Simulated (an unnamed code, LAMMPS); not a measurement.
**Hybrid functionals on liquid (K,Li)2CO3 at 1100 K (180 atoms)**

Aim: see how levels and forces of liquid (K,Li)2CO3 at 1100 K (180 atoms) change from semilocal to hybrid functionals, and at what cost.

Program: the unnamed code. Level of theory: Kohn-Sham DFT, PBE, PAW (set soft_2), plane waves. Results are calculated unless marked as measured.

## (1) Set-up

The cell holds 180 atoms: 30 C, 90 O, 23 K and 37 Li. Cell: a = 13.844 Å, b = 13.844 Å, c = 13.844 Å, α = 90.0°, β = 90.0°, γ = 90.0°. 23 K+, 37 Li+, 30 CO3 2- placed at random, at 1.85 g/cm³; overlaps pushed apart, then 10 ps at 1500 K with harmonic planar carbonate ions with charges +1 on C and -1 on O; Joung-Cheatham ions (J. Phys. Chem. B 112, 9020 (2008)); charges of ions scaled by 0.8. Snapshot after 20 ps at 1100 K and fixed volume. The starting density is a measured one.

What the set-up can't give: The starting topology of bonds comes from the classical model, and needn't be the one that DFT or experiment would give. Sampling is at Γ alone, for a cell whose shortest periodic width is 14 Å.

## (2) How the cell was made

A classical potential makes the cell.

This step: classical MD, harmonic planar carbonate ions with charges +1 on C and -1 on O; Joung-Cheatham ions (J. Phys. Chem. B 112, 9020 (2008)); charges of ions scaled by 0.8 (LAMMPS 22 Jul 2025 - Update 4).

in.lmp

```
# liquid (K,Li)2CO3
units real
atom_style full
boundary p p p
bond_style harmonic
angle_style harmonic
dihedral_style opls
improper_style harmonic
special_bonds lj 0 0 0.5 coul 0 0 0.75
read_data data.lmp
neigh_modify delay 0 every 1 check yes one 4000
comm_modify cutoff 12.0
timestep 0.5
thermo_style custom step time temp pe press density
thermo_modify norm yes
# push overlapping molecules apart
pair_style soft 2.6
pair_coeff * * 0.0
variable a equal ramp(1,60)
fix ad all adapt 1 pair soft a * * v_a
velocity all create 1500 247211 mom yes dist gaussian
fix lim all nve/limit 0.03
fix lan all langevin 1500 1500 50 247212 zero yes
thermo 1000
run 3000 post no
unfix ad
pair_style lj/cut/coul/long 9.0
pair_modify mix arithmetic tail yes
pair_coeff 1 1 0.0860 3.4000   # C
pair_coeff 2 2 0.1553 3.1660   # O
pair_coeff 3 3 0.4297 2.8384   # K
pair_coeff 4 4 0.3367 1.4094   # Li
kspace_style pppm 1.0e-4
thermo 100
# [... 16 lines left out ...]
compute msd all msd com yes
thermo 5000
fix md all nvt temp 1100 1100 100
run 20000 post no
print "== T1100: mean square displacement over the hold $(c_msd[4]:%.2f) A^2"
unfix md
uncompute msd
write_dump all custom T1100.dump id type xs ys zs modify sort id
```

Launch:

```console
lmp -in in.lmp -log none -nocite
```

Numbers of over 12 decimals in the logs are rounded to 6 here.

Output:

```text
LAMMPS (22 Jul 2025 - Update 4)
Reading data file ...
  orthogonal box = (0 0 0) to (13.84441 13.84441 13.84441)
  180 atoms
  orthogonal box = (0 0 0) to (13.84441 13.84441 13.84441)
  90 bonds
  90 angles
  30 impropers
   Step          Time           Temp          PotEng         Press         Density
         0   0              1500           0.075235989    15105.901      1.8499986
      1000   500            1646.4319      3.1491458      32614.443      1.8499986
      2000   1000           1707.9076      2.544051       47088.919      1.8499986
      3000   1500           1451.4767      2.8224909      55575.33       1.8499986
PPPM initialization ...
  G vector (1/distance) = 0.31410717
  grid = 10 10 10
  estimated relative force accuracy = 5.3152514e-05
   Step          Time           Temp          PotEng         Press         Density
      3000   1500           1451.4767     -20.531167      102770.06      1.8499986
      3100   1550           1451.4767     -57.846789      3985.8519      1.8499986
      3200   1600           1451.4767     -58.308594      745.45988      1.8499986
      3281   1640.5         1451.4767     -58.47007      -2824.206       1.8499986
Minimization stats:
  Stopping criterion = energy tolerance
  Energy initial, next-to-last, final =
     -20.5311667783457  -58.4695545155848  -58.4700697928515
  Force two-norm initial, final = 1855.1024 11.330373
  Iterations, force evaluations = 281 520
   Step          Time           Temp          PotEng         Press         Density
         0   0              1500          -58.47007      -2378.1929      1.8499986
      1000   500            1538.8073     -54.21801       15029.329      1.8499986
      2000   1000           1514.3082     -54.112503      12390.378      1.8499986
   Step          Time           Temp          PotEng         Press         Density
      2000   1000           1514.3082     -54.112503      12390.378      1.8499986
[... 5 lines left out ...]
   Step          Time           Temp          PotEng         Press         Density
[... 4 lines left out ...]
   Step          Time           Temp          PotEng         Press         Density
[... 2 lines left out ...]
     25000   24000          1119.9389     -54.720949     -8898.8711      1.8499986
     30000   29000          1158.1714     -55.369568     -2158.1369      1.8499986
     35000   34000          1178.612      -54.858829      5549.163       1.8499986
     37000   36000          1020.539      -54.99739      -2175.581       1.8499986
== T1100: mean square displacement over the hold 26.96 A^2
```

The input also reads data.lmp (atoms, bonds and types; not printed here).

## (3) Plane-wave single point

This run is the reference for what follows, at a cutoff of 420 eV.

input.yaml

```yaml
crystal:
  lattice:
    - [13.84441, 0.0, 0.0]
    - [0.0, 13.84441, 0.0]
    - [0.0, 0.0, 13.84441]
  atoms:
    - { symbol: C, position: [0.22429, 0.65114, 0.28939] }
    - { symbol: O, position: [0.30509, 0.65145, 0.24072] }
    - { symbol: O, position: [0.15008, 0.66155, 0.24308] }
    - { symbol: O, position: [0.23329, 0.66463, 0.37827] }
    - { symbol: C, position: [0.49254, 0.75237, 0.37646] }
    - { symbol: O, position: [0.50448, 0.83362, 0.40544] }
    - { symbol: O, position: [0.52635, 0.72136, 0.29263] }
    - { symbol: O, position: [0.4594, 0.68733, 0.44279] }
    - { symbol: C, position: [0.61111, 0.16346, 0.45903] }
    - { symbol: O, position: [0.68094, 0.22548, 0.48034] }
    - { symbol: O, position: [0.52165, 0.18716, 0.48964] }
    - { symbol: O, position: [0.6255, 0.10773, 0.38496] }
    - { symbol: C, position: [0.4599, 0.64159, 0.78991] }
    - { symbol: O, position: [0.43481, 0.5966, 0.85932] }
    - { symbol: O, position: [0.42033, 0.64451, 0.71264] }
    - { symbol: O, position: [0.51313, 0.70423, 0.8083] }
    - { symbol: C, position: [0.78002, 0.76752, 0.75225] }
    - { symbol: O, position: [0.70828, 0.83346, 0.76728] }
    - { symbol: O, position: [0.8062, 0.75449, 0.6721] }
    - { symbol: O, position: [0.81131, 0.71616, 0.82544] }
    - { symbol: C, position: [0.38452, 0.2584, 0.79802] }
    - { symbol: O, position: [0.44815, 0.21082, 0.76028] }
    - { symbol: O, position: [0.30573, 0.23278, 0.75711] }
    - { symbol: O, position: [0.37956, 0.32589, 0.84868] }
    - { symbol: C, position: [0.24675, 0.71997, 0.95178] }
    - { symbol: O, position: [0.16096, 0.70196, 0.95449] }
    - { symbol: O, position: [0.26974, 0.75016, 0.86356] }
    - { symbol: O, position: [0.3002, 0.68332, 0.00242] }
    - { symbol: C, position: [0.86387, 0.47449, 0.61632] }
    - { symbol: O, position: [0.95489, 0.4963, 0.62574] }
    - { symbol: O, position: [0.81568, 0.50604, 0.54255] }
    - { symbol: O, position: [0.8127, 0.41235, 0.66832] }
    [... 142 atom lines left out ...]
    - { symbol: Li, position: [0.04969, 0.57806, 0.9844] }
    - { symbol: Li, position: [0.73449, 0.41278, 0.78519] }
    - { symbol: Li, position: [0.15416, 0.5987, 0.60289] }
    - { symbol: Li, position: [0.24138, 0.34585, 0.80179] }
    - { symbol: Li, position: [0.33055, 0.05107, 0.05384] }
    - { symbol: Li, position: [0.42036, 0.73803, 0.91293] }
kpoints:
  mp_grid: { grid: [1, 1, 1] }
hamiltonian:
  xc: pbe
scf:
  occupations: { method: fixed }
output:
  forces: true
  stress: true
  populations: true
  dos:
    method: { smearing: { sigma: 0.08 } }
    de: 0.1
    projected: { site_lists: { C: [C], K: [K], Li: [Li], O: [O] } }
  eigenvalues: true
  write_density: true
  write_potential: true
  volumetric_format: npy
```

Launch:

```console
dft run input.yaml --threads 10 --pin off --max-ram 102400MiB --backend cuda --events-out ev --progress --plain --runs-dir out
```

Output:

```text
Engine: dft, x86_64-unknown-linux-gnu
Pseudopotentials: kind: paw
Pseudopotential: C, paw, valence charge 4, recommended cutoff 420 eV (normal), C.paw
Pseudopotential: O, paw, valence charge 6, recommended cutoff 420 eV (normal), O.paw
Pseudopotential: K, paw, valence charge 9, recommended cutoff 420 eV (normal), K.paw
Pseudopotential: Li, paw, valence charge 3, recommended cutoff 420 eV (normal), Li.paw
Functional definition: PBE
  parameter kappa = 0.804
  parameter beta = 0.066725
  exchange = pbe_x(kappa = kappa, mu = beta*pi^2/3)
  correlation = pbe_c(beta = beta)
device memory: the entry about to start is reckoned to put 7.0 GiB on a device that reports 78.6 GiB free
GPU FFT provider: cuFFT
GPU libraries: cuBLAS 13.8.2, cuFFT 12.4.0, cuSOLVER 12.3.4
Crystal: 180 atoms, lattice volume = 2653.526 Å³
Basis set: ecut = 420 eV, 51867 PW (Γ), exchange–correlation on 192×192×192 points (8 copies of the dense FFT grid, shifted against one another)
Bands: 669, of which v1, the nominal top of the filled ones, is band 489 counted from 1 (488 counted from 0)
Symmetry: 1 space group operations
Space group: P1 (ITA 1), of the structure as read, at distance tolerance 1.4e-4 Å
k-points: 1
Non-local potential: C, projectors of the file, l = 0: 2, l = 1: 2, l = 2: 1
Non-local potential: O, projectors of the file, l = 0: 2, l = 1: 2, l = 2: 1
Non-local potential: K, projectors of the file, l = 0: 3, l = 1: 2, l = 2: 2
Non-local potential: Li, projectors of the file, l = 0: 3, l = 1: 2, l = 2: 1
PAW form: soft (Blöchl's): semilocal exchange-correlation on the pseudo side does not see the compensation charge
PAW one-centre angular grid: C, 110 points (default); XC on 64 Gauss nodes
PAW one-centre angular grid: O, 110 points (default); XC on 64 Gauss nodes
PAW one-centre angular grid: K, 110 points (default); XC on 64 Gauss nodes
PAW one-centre angular grid: Li, 110 points (default); XC on 64 Gauss nodes
Initial density: superposition of atomic densities (neutral atoms: chi_scale 0, normalization atom), corrected by the library's trained network
Initial wavefunctions: pseudopotential atomic-orbital guess
GPU buffer pool allocated for 884736 grid points (all kernels)
GPU transforms: local potential and band sums: pruned to the plane-wave sphere, on 96×96×96
Functional: x = pbe(κ = 0.804, μ = 0.219515), c = pbe(β = 0.066725)
SCF iter   1: F=—  HF=-101601.648496 eV  |F-HF|=—  |Δ(HF+E_count)|=         —  Δρ=2.75e-3  dr2=3.69e-1  ethr=1.77e-3  ⟨swp⟩=5.0  Hψ=2344  notcnv=0  defer=177
preconditioner: auto → Resta (q_TF=auto, 2.310 Å⁻¹)  ε∞=2.9  [insulator: Δε(μ)=2.366 eV  Ē_g=15.395 eV  n_scr=514 (ndim 8)  ℏωp=21.0 eV  f_vac=0.209  ε∞_Penn≈2.9]
SCF iter   2: F=—  HF=-101601.598838 eV  |F-HF|=—  |Δ(HF+E_count)|=   4.97e-2  Δρ=1.41e-3  dr2=1.00e-1  ethr=3.77e-5  ⟨swp⟩=2.0  Hψ=1039  notcnv=0  defer=178
SCF iter   3: F=—  HF=-101601.603033 eV  |F-HF|=—  |Δ(HF+E_count)|=   4.19e-3  Δρ=8.02e-4  dr2=3.36e-2  ethr=1.02e-5  ⟨swp⟩=3.0  Hψ=891  notcnv=0  defer=178
SCF iter   4: F=—  HF=-101601.597056 eV  |F-HF|=—  |Δ(HF+E_count)|=   5.98e-3  Δρ=3.57e-4  dr2=4.43e-3  ethr=3.43e-6  ⟨swp⟩=3.0  Hψ=891  notcnv=0  defer=178
SCF iter   5: F=—  HF=-101601.596786 eV  |F-HF|=—  |Δ(HF+E_count)|=   2.70e-4  Δρ=1.74e-4  dr2=7.32e-4  ethr=4.52e-7  ⟨swp⟩=2.0  Hψ=1181  notcnv=0  defer=178
SCF iter   6: F=—  HF=-101601.596949 eV  |F-HF|=—  |Δ(HF+E_count)|=   1.63e-4  Δρ=7.01e-5  dr2=1.16e-4  ethr=7.48e-8  ⟨swp⟩=2.0  Hψ=921  notcnv=0  defer=178
SCF iter   7: F=—  HF=-101601.603581 eV  |F-HF|=—  |Δ(HF+E_count)|=   6.63e-3  Δρ=2.77e-5  dr2=1.95e-5  ethr=1.18e-8  ⟨swp⟩=2.0  Hψ=903  notcnv=0  defer=176
SCF iter   8: F=—  HF=-101601.603846 eV  |F-HF|=—  |Δ(HF+E_count)|=   2.65e-4  Δρ=1.06e-5  dr2=2.81e-6  ethr=1.99e-9  ⟨swp⟩=2.0  Hψ=983  notcnv=0  defer=178
SCF iter   9: F=—  HF=-101601.603848 eV  |F-HF|=—  |Δ(HF+E_count)|=   2.20e-6  Δρ=3.63e-6  dr2=3.68e-7  ethr=2.88e-10  ⟨swp⟩=2.0  Hψ=903  notcnv=0  defer=178
SCF iter  10: F=—  HF=-101601.603848 eV  |F-HF|=—  |Δ(HF+E_count)|=   2.66e-7  Δρ=2.23e-6  dr2=1.17e-7  ethr=1.02e-11  ⟨swp⟩=22.0  Hψ=6561  notcnv=0
SCF iter  11: F=-101601.603848 eV  HF=-101601.603848 eV  |F-HF|=7.36e-9  |Δ(HF+E_count)|=   5.09e-9  Δρ=6.16e-7  dr2=9.89e-9  ethr=1.02e-11  ⟨swp⟩=12.0  Hψ=5423  notcnv=0
SCF 1 converged in 11 iterations: F = -101601.603848 eV  dr2 = 9.89e-9
  greatest PAW one-centre occupation: 1.000 electrons in one spin orbital (limit 2), on the Li atom at site 158 (counted from 0), in its partial waves of l = 0
SCF converged after 11 iterations
Free energy (F): -101601.603848 eV
Harris-Foulkes:  -101601.603848 eV  (|F-HF|=7.36e-9)
Internal energy: -101601.603848 eV  (E = F + TS)
E sigma→0 (E₀):  -101601.603848 eV
Fermi energy:    3.157962 eV
--- Per-component energies (eV) ---
  E_band       = -9737.417081
  E_kinetic    = 25338.678325
  E_local      = -77676.193153  (includes V_loc(G=0)·N_el)
  E_nonlocal   = 4245.469023
  E_hartree    = 28772.970351
  E_xc         = -11604.704343
  E_vxc        = -14579.362330  (∫ρ·V_xc dr)
  E_paw        = -36016.631635  (= ΣΔE_a)
  E_vpaw       = -4612.173193  (= ΣTr[D̂ρ^β])
  E_aug_tail   = 0.225559  (compensation charges beyond the density's cutoff)
  E_ewald      = -34661.417974
  E_smearing   = -0.000000  (= −TS)
  E_closure    = -0.000000  (closes the sum)
  Σ components = -101601.603848   (vs F -101601.603848, Δ=0.00e0)
--- Forces (eV/Å), atoms counted from 1 ---
  atom   1  C      4.71655798     1.97431940     0.29701191
  atom   2  O      1.11380866    -1.06108068    -1.49408615
  atom   3  O     -5.23742217    -0.51425750    -1.88087200
  atom   4  O     -0.95669886     0.35779482     3.32112924
  atom   5  C      0.47854417    -4.56231296     0.71738575
  atom   6  O     -0.36471935     4.97291892     0.49026023
  atom   7  O     -1.39722128    -0.81185038     0.07570245
  atom   8  O      0.03726796     0.32479188    -1.82878218
  atom   9  C     -0.10870049     2.43991795    -3.00188696
  atom  10  O      0.33139483    -0.96192163     0.83414031
  atom  11  O      1.83843676    -0.71102163    -0.04456710
  atom  12  O     -0.73478180    -0.20331917     1.35399509
  atom  13  C     -2.51909966    -0.84137072    -0.15219512
  atom  14  O     -3.21716041    -6.47422128     6.39134833
[...]
atom 179  Li    -0.70195546     0.16193745    -0.23343305
  atom 180  Li    -0.20008287    -0.09192344    -0.07049474
  max |Σ_I F_I| component: 6.59e-5 eV/Å
--- Stress (GPa, compression-positive) ---
        6.309757       0.031834       1.096149
        0.031836       5.241341       1.166392
        1.096151       1.166390       4.619634
  P = ⅓ Tr σ = 5.3902 GPa (53.902 kbar)
--- Band table (eV) ---
  k-point 0: bands = ["-43.3684", "-43.0174", "-42.8404", "-42.8024", [... 653 levels ...], "11.2174", "11.2331", "11.2516", "11.2724", "11.3090", "11.3319", "11.3521", "11.3776", "11.4055", "11.4123", "11.4469", "11.4816"]
--- Löwdin populations: 180 sites ---
  site symbol       q [e]
     0      C      3.3223
     1      O      6.7234
     2      O      6.6188
[...]
179     Li      2.2221
  spilling = 0.009411 (of n_electrons = 978.000000)
```

The job ended after 4.7 s (1 × NVIDIA H100 80GB HBM3 with 10 threads of AMD EPYC 7R13 (Zen 3), shared host; peak memory 1.5 GiB).

Reading the cycles: dr2 is the Hartree energy of the density residual (eV), the measure of convergence; HF is the Harris–Foulkes estimate of the energy, which meets the free energy F at convergence.

That memory is the host's; the program planned up to 7 GiB on the GPU.

The run gave:

* free energy: -101601.6038 eV
* free energy per atom: -564.4534 eV/atom
* SCF cycles: 11
* pressure: 5.39 GPa
* r.m.s. force component: 2.494 eV/Å
* longest force: 14.15 eV/Å
* Fermi energy: 3.158 eV
* gap (highest filled to lowest empty level): 1.988 eV
* spilling of the projection: 0.009411

The r.m.s. force component of 2.5 eV/Å and the pressure of 5.4 GPa set the scale for the differences below.

(Part 1 of 4 ends here.)

[Logs are printed without paths, hosts, clocks, repeated set-up lines and the standing remarks that a program may print on its own settings, such as how far it seeks lower states.]

[Hosts, paths, dates, database ids (printed as entryN), source tags and the programs' standing remarks are cut or masked in the printed files.]
